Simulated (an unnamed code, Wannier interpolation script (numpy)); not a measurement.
# Strain and the Hall conductivities of Hf

Aim: follow the Hall conductivities of Hf as the cell is strained.

Program: the unnamed code. Level of theory: PBEsol, plane waves, spinors with spin–orbit coupling; Wannier interpolation. Results are calculated unless marked as measured.

Report form: the programs' logs are mostly left out.

## 1. Starting point

The structure is hexagonal, space group P6_3/mmc (No. 194). Conventional cell: a = 3.197 Å, b = 3.197 Å, c = 5.058 Å, α = 90.00°, β = 90.00°, γ = 120.00°. Nearest to Hf lie 12 Hf at 3.13 to 3.20 Å.

The cell is taken from the Crystallography Open Database. 

## 2. SCF on spinors, the unnamed code

Without spin–orbit coupling the spin Hall conductivity of a non-magnetic crystal vanishes, so the run uses two-component states. It also sets the energy scale for the windows of the Wannier step. A path through the zone is solved too, as a test for the model.

File input.yaml:

```yaml
crystal:
  lattice:
    - [3.1967, 0.0, 0.0]
    - [-1.59835, 2.7684234083, 0.0]
    - [0.0, 0.0, 5.0578]
  atoms:
    - { symbol: Hf, position: [0.3333333333, 0.6666666667, 0.25] }
    - { symbol: Hf, position: [0.6666666667, 0.3333333333, 0.75] }
kpoints:
  mp_grid: { grid: [8, 8, 4] }
  band_path:
    path:
      - [0.0, 0.0, 0.0]
      - [0.5, 0.0, 0.0]
      - [0.3333333333, 0.3333333333, 0.0]
      - [0.0, 0.0, 0.0]
      - [0.0, 0.0, 0.5]
      - [0.5, 0.0, 0.5]
    npoints: 15
scf:
  occupations: { method: fermi_dirac, width: 0.05 }
  n_extra_bands: 30
  max_iter: 120
hamiltonian:
  xc: pbesol
magnetization:
  noncollinear: true
  spin_orbit: true
output:
  write_bands: true
  eigenvalues: true
checkpoint:
  write: ck
```

Launch:

```sh
$ dft run input.yaml --threads 4 --pin off --max-ram 9216MiB --backend cpu --events-out ev --progress --plain --runs-dir out
```

Run time: 18 s. Hardware: 4 threads of Intel Xeon Platinum 8259CL at 2.50GHz (Skylake/Cascade Lake), shared host; peak memory 0.73 GiB; 56 s of CPU time.

Read from the output:

```
Fermi energy : 19.73 eV
```

The run, held to time reversal, converged; its Fermi energy lies at 19.73 eV on this program's zero.

## 3. Overlaps and projections

Hall sums need up to millions of k-points, far too many to solve directly. Wannier functions carry the Hamiltonian from a coarse mesh to any point. States in the frozen window are kept exactly on the mesh, and the wide outer window gives the s and p orbitals states to project on.

Trial orbitals: Hf 6s, Hf 6p and Hf 5d (36 spinor functions). The windows are counted from the Fermi energy of the run before: outer to 31.3 eV above it, frozen to 3.0 eV.

input.yaml, the sections that differ from step 2:

```yaml
kpoints:
  mp_grid: { grid: [8, 8, 4] }
checkpoint:
  read: ck
output:
  wannier:
    kmesh: [5, 5, 3]
    projections:
      - { species: Hf, l: s, shell: 6 }
      - { species: Hf, l: p, shell: 6 }
      - { species: Hf, l: d, shell: 5 }
    seedname: w
    disentanglement: { window: [12.22, 51.06], frozen_window: [12.22, 22.73] }
# crystal, scf, hamiltonian, magnetization: as in step 2
```

It took 29 s on 4 threads; peak memory 1.1 GiB.

The run wrote the overlaps, projections and energies for the next step.

## 4. Interpolation on dense meshes

The spin Berry curvature peaks sharply where spin–orbit coupling splits states near the Fermi energy, so the sum is repeated on finer meshes, and a temperature smooths the occupation step.

A script picks the subspace from the projections, lowers the spread by a short descent, and takes spin and orbital operators from the orthonormalised projections. Pairs of states closer than 0.02 eV are damped in the spin and orbital sums (the key broadening serves the optics alone). Meshes are rounded to multiples of the Wannier mesh, and the results are averaged over the point group, which imposes its zeros and equalities. The tops of the windows are set anew from the energies on the Wannier mesh. 

File berry.in:

```
seed = w
model = projections
fermi_energy = 19.73250
temperature = 300
threads = 4
electrons = 8
meshes = 25 25 15  50 50 30  75 75 45
reduce_mesh = true
outer_window = 12.22 50.73
frozen_window = 12.22 22.73
subspace_iterations = 15
spread_steps = 150
start = atomic
broadening = 0.1
bands_file = bands.tsv
path = 0 0 0  0.5 0 0  0.33333333 0.33333333 0  0 0 0  0 0 0.5  0.5 0 0.5
check_window = 1.5
```

Launch:

```sh
$ python berry.py berry.in
```

Run time: 75 s. Hardware: 4 threads; peak memory 0.58 GiB; 3.3 min of CPU time.

The model follows the run's bands within 1.5 eV of the Fermi energy to 26 meV r.m.s. and 135 meV at worst, inside the 50 and 400 meV that were set as limits.

On the meshes from coarse to fine the spin Hall component z:xy at 300 K reads -373, -366 and -367 (hbar/e) S/cm. The last step changes it by under 1 %, so at the Fermi energy the sum has settled for this model.

T = 300 K, mesh [75, 75, 45]. The spin Hall conductivity by shift of the Fermi energy, zero at the neutral filling; values in (hbar/e) S/cm:

```
shift of the Fermi energy (eV)   z:xy   x:yz   y:zx
                         -1.50    814    649    583
                         -1.40   1243    698    643
                         -1.30   1052    618    559
                         -1.20    761    392    349
                         -1.10    605    270    235
                         -1.00    524    209    182
                         -0.90    524    142    150
                         -0.80    499   28.5    140
                         -0.65   87.8    157    202
                         -0.55  -26.3    382    416
                         -0.45  -44.1    731    736
                         -0.35   -192    371    378
                         -0.25   -442    156    165
                         -0.15   -541   75.6    111
                         -0.05   -457  -22.3   93.6
                          0.00   -367  -70.9    100
                          0.05   -251   -123    121
                          0.15   42.7   -233    219
                          0.25    315   -320    293
                          0.35    322   -360    122
                          0.45    172   -400  -80.2
                          0.55   28.6   -444   -225
                          0.65   -140   -512   -389
                          0.80   -661   -725   -565
                          0.90  -1050   -908   -624
                          1.00  -1069   -986   -833
                          1.10  -1043  -1126  -1128
                          1.20  -1134  -1149  -1148
                          1.30  -1127  -1067  -1124
                          1.40  -1035   -964  -1045
                          1.50   -781   -938   -890
```

## 5. The state with spin–orbit coupling, the unnamed code

The cell is changed (volume strain +0.030, counted from the unstrained cell), and the chain is run anew.

The cell differs from the one that the last finished run ended in (a 3.197 → 3.228 Å, b 3.197 → 3.228 Å, c 5.058 → 5.108 Å).

input.yaml, the sections that differ from step 3:

```yaml
crystal:
  lattice:
    - [3.22835255, 0.0, 0.0]
    - [-1.61417628, 2.79583532, 0.0]
    - [0.0, 0.0, 5.10788048]
  atoms:
    - { symbol: Hf, position: [0.3333333333, 0.6666666667, 0.25] }
    - { symbol: Hf, position: [0.6666666667, 0.3333333333, 0.75] }
kpoints:
  mp_grid: { grid: [8, 8, 4] }
  band_path:
    path:
      - [0.0, 0.0, 0.0]
      - [0.4999999999, -8.0e-10, 0.0]
      - [0.3333333332, 0.3333333326, 0.0]
      - [0.0, 0.0, 0.0]
      - [0.0, 0.0, 0.5]
      - [0.4999999999, -8.0e-10, 0.5]
    npoints: 15
output:
  write_bands: true
  eigenvalues: true
checkpoint:
  write: ck
# scf, hamiltonian, magnetization: as in step 3
```

Launch:

```sh
$ dft run input.yaml --threads 4 --pin off --max-ram 9216MiB --backend cpu --events-out ev --progress --plain --runs-dir out
```

It took 14 s on 4 threads; peak memory 0.73 GiB.

Read from the output:

* Fermi energy: 19.08 eV

The run, held to time reversal, converged; its Fermi energy lies at 19.08 eV on this program's zero.

## 6. The Wannier set

The Wannier step is made anew for this run.

Trial orbitals: Hf 6s, Hf 6p and Hf 5d (36 spinor functions). The windows are counted from the Fermi energy of the run before: outer to 30.7 eV above it, frozen to 3.0 eV.

input.yaml, the sections that differ from step 5:

```yaml
kpoints:
  mp_grid: { grid: [8, 8, 4] }
checkpoint:
  read: ck
output:
  wannier:
    kmesh: [5, 5, 3]
    projections:
      - { species: Hf, l: s, shell: 6 }
      - { species: Hf, l: p, shell: 6 }
      - { species: Hf, l: d, shell: 5 }
    seedname: w
    disentanglement: { window: [11.68, 49.8], frozen_window: [11.68, 22.08] }
# crystal, scf, hamiltonian, magnetization: as in step 5
```

It took 29 s on 4 threads; peak memory 1.1 GiB.

The run wrote the overlaps, projections and energies for the next step.

## 7. Interpolation on dense meshes

The script again builds its own model from the overlaps and sums it.

File berry.in:

```
seed = w
model = projections
fermi_energy = 19.08306
temperature = 300
threads = 4
electrons = 8
meshes = 25 25 15  60 60 36  85 85 51
reduce_mesh = true
outer_window = 11.68 49.60
frozen_window = 11.68 22.08
subspace_iterations = 15
spread_steps = 150
start = atomic
broadening = 0.1
bands_file = bands.tsv
path = 0 0 0  0.5 -8e-10 0  0.33333333 0.33333333 0  0 0 0  0 0 0.5  0.5 -8e-10 0.5
check_window = 1.5
```

Launch:

```sh
$ python berry.py berry.in
```

Elapsed: 83 s, on 4 threads; peak memory 0.59 GiB.

The model follows the run's bands within 1.5 eV of the Fermi energy to 24 meV r.m.s. and 149 meV at worst, inside the 50 and 400 meV that were set as limits.

On the meshes from coarse to fine the spin Hall component z:xy at 300 K reads -316, -311 and -311 (hbar/e) S/cm. The last step changes it by under 1 %, so at the Fermi energy the sum has settled for this model.

## 8. SCF on spinors, the unnamed code

The cell is changed (volume strain +0.060, counted from the unstrained cell), and the chain is run anew.

The cell differs from the one that the last finished run ended in (a 3.228 → 3.259 Å, b 3.228 → 3.259 Å, c 5.108 → 5.157 Å).

input.yaml, the sections that differ from step 6:

```yaml
crystal:
  lattice:
    - [3.25939631, 0.0, 0.0]
    - [-1.62969815, 2.82272, 0.0]
    - [0.0, 0.0, 5.15699773]
  atoms:
    - { symbol: Hf, position: [0.3333333333, 0.6666666667, 0.25] }
    - { symbol: Hf, position: [0.6666666667, 0.3333333333, 0.75] }
kpoints:
  mp_grid: { grid: [7, 7, 4] }
  band_path:
    path:
      - [0.0, 0.0, 0.0]
      - [0.5000000006, 3.0e-10, 0.0]
      - [0.3333333337, 0.3333333332, 0.0]
      - [0.0, 0.0, 0.0]
      - [0.0, 0.0, 0.5]
      - [0.5000000006, 3.0e-10, 0.5]
    npoints: 15
output:
  write_bands: true
  eigenvalues: true
checkpoint:
  write: ck
# scf, hamiltonian, magnetization: as in step 6
```

Launch:

```sh
$ dft run input.yaml --threads 4 --pin off --max-ram 9216MiB --backend cpu --events-out ev --progress --plain --runs-dir out
```

Run time: 13 s. Hardware: 4 threads; peak memory 0.74 GiB.

Numbers from this step:

```
Fermi energy : 18.50 eV
```

The run, held to time reversal, converged; its Fermi energy lies at 18.50 eV on this program's zero.

## 9. Wannier functions

Trial orbitals: Hf 6s, Hf 6p and Hf 5d (36 spinor functions). The windows are counted from the Fermi energy of the run before: outer to 30.1 eV above it, frozen to 3.0 eV.

input.yaml, the sections that differ from step 8:

```yaml
kpoints:
  mp_grid: { grid: [7, 7, 4] }
checkpoint:
  read: ck
output:
  wannier:
    kmesh: [5, 5, 3]
    projections:
      - { species: Hf, l: s, shell: 6 }
      - { species: Hf, l: p, shell: 6 }
      - { species: Hf, l: d, shell: 5 }
    seedname: w
    disentanglement: { window: [11.18, 48.63], frozen_window: [11.18, 21.5] }
# crystal, scf, hamiltonian, magnetization: as in step 8
```

Wall time 29 s (4 threads); peak memory 1.1 GiB.

The run wrote the overlaps, projections and energies for the next step.

## 10. Interpolation on dense meshes

File berry.in:

```
seed = w
model = projections
fermi_energy = 18.49877
temperature = 300
threads = 4
electrons = 8
meshes = 25 25 15  60 60 36  85 85 51
reduce_mesh = true
outer_window = 11.18 48.52
frozen_window = 11.18 21.50
subspace_iterations = 15
spread_steps = 150
start = atomic
l_leaves_out = 3 4  # p shells of the metals
broadening = 0.1
bands_file = bands.tsv
path = 0 0 0  0.5 3e-10 0  0.33333333 0.33333333 0  0 0 0  0 0 0.5  0.5 3e-10 0.5
check_window = 1.5
```

Launch:

```sh
$ python berry.py berry.in
```

Elapsed: 85 s, on 4 threads; peak memory 0.59 GiB.

The model follows the run's bands within 1.5 eV of the Fermi energy to 21 meV r.m.s. and 111 meV at worst, inside the 50 and 400 meV that were set as limits.

On the meshes from coarse to fine the spin Hall component z:xy at 300 K reads -282, -281 and -280 (hbar/e) S/cm. The last step changes it by under 1 %, so at the Fermi energy the sum has settled for this model.

## 11. Side by side

```
                 run  spin Hall conductivity ((hbar/e) S/cm)  miss along the path near the Fermi energy, r.m.s. (eV)  core-minutes
          unstrained                                    -367                                                  0.0258           8.1
volume strain +0.030                                    -311                                                  0.0239           8.4
volume strain +0.060                                    -280                                                  0.0208           8.5
```

The runs together, line z:xy. Table of spin Hall conductivity, z:xy by shift of the Fermi energy, zero at the neutral filling; values in (hbar/e) S/cm:

```
shift of the Fermi energy (eV)  unstrained  volume strain +0.030  volume strain +0.060
                         -1.50         814                   604                   630
                         -1.40        1243                  1080                  1023
                         -1.35        1204                  1173                  1162
                         -1.25         887                   987                  1132
                         -1.20         761                   835                   964
                         -1.10         605                   629                   690
                         -1.00         524                   522                   546
                         -0.95         513                   494                   504
                         -0.85         536                   497                   482
                         -0.75         381                   419                   444
                         -0.70         216                   285                   323
                         -0.60          12                  54.2                  76.9
                         -0.55       -26.3                   6.2                  27.3
                         -0.45       -44.1                 -13.6                     9
                         -0.35        -192                  -201                  -220
                         -0.30        -333                  -336                  -346
                         -0.20        -511                  -480                  -459
                         -0.10        -520                  -457                  -414
                         -0.05        -457                  -394                  -355
                          0.00        -367                  -311                  -280
                          0.05        -251                  -209                  -187
                          0.10        -112                 -86.4                 -75.5
                          0.20         196                   176                   162
                          0.30         357                   311                   278
                          0.35         322                   282                   250
                          0.45         172                   143                   117
                          0.55        28.6                   0.4                 -29.8
                          0.60       -48.8                 -80.7                  -113
                          0.70        -260                  -298                  -354
                          0.75        -433                  -471                  -552
                          0.85        -895                  -931                 -1004
                          0.95       -1095                 -1064                 -1083
                          1.00       -1069                 -1036                 -1076
                          1.10       -1043                 -1093                 -1160
                          1.20       -1134                 -1152                 -1197
                          1.25       -1145                 -1128                 -1177
                          1.35       -1096                 -1043                 -1032
                          1.40       -1035                  -965                  -918
                          1.50        -781                  -748                  -770
```

The three components z:xy, x:yz and y:zx, in (ħ/e) S/cm:

```
                 run  z:xy  x:yz  y:zx
          unstrained  -367   -71   100
volume strain +0.030  -311   -92   101
volume strain +0.060  -280  -106    90
```

## 12. What came out

| Quantity | Value |
| --- | --- |
| spin Hall conductivity z:xy, unstrained | -367 (hbar/e) S/cm |
| spin Hall conductivity z:xy, volume strain +0.030 | -311 (hbar/e) S/cm |
| spin Hall conductivity z:xy, volume strain +0.060 | -280 (hbar/e) S/cm |

In words: The component that moves most, z:xy, spans -367 to -280 (ħ/e) S/cm over the 3 runs whose values stand. Atoms moved with the cell and were not relaxed. The key l_leaves_out is set in some of the runs alone, so the orbital Hall values in their logs rest on different operators. Only the intrinsic part is computed; wherever there are carriers, scattering adds side-jump and skew parts of either sign.

[Logs and program files are shortened in this print: banners, set-up blocks, solver, clock and traceback lines can be left out without a mark of their own.]

[Logs are printed without paths, hosts, clocks, repeated set-up lines and the standing remarks that a program may print on its own settings, such as how far it seeks lower states.]

[Hosts, paths, dates, database ids (printed as entryN), source tags and the programs' standing remarks are cut or masked in the printed files.]

[Where a cell is said to come from a database of computed structures, the database is the Materials Project.]

[Lattice constants of own cells that a recipe calls measured were typed without a cited source.]
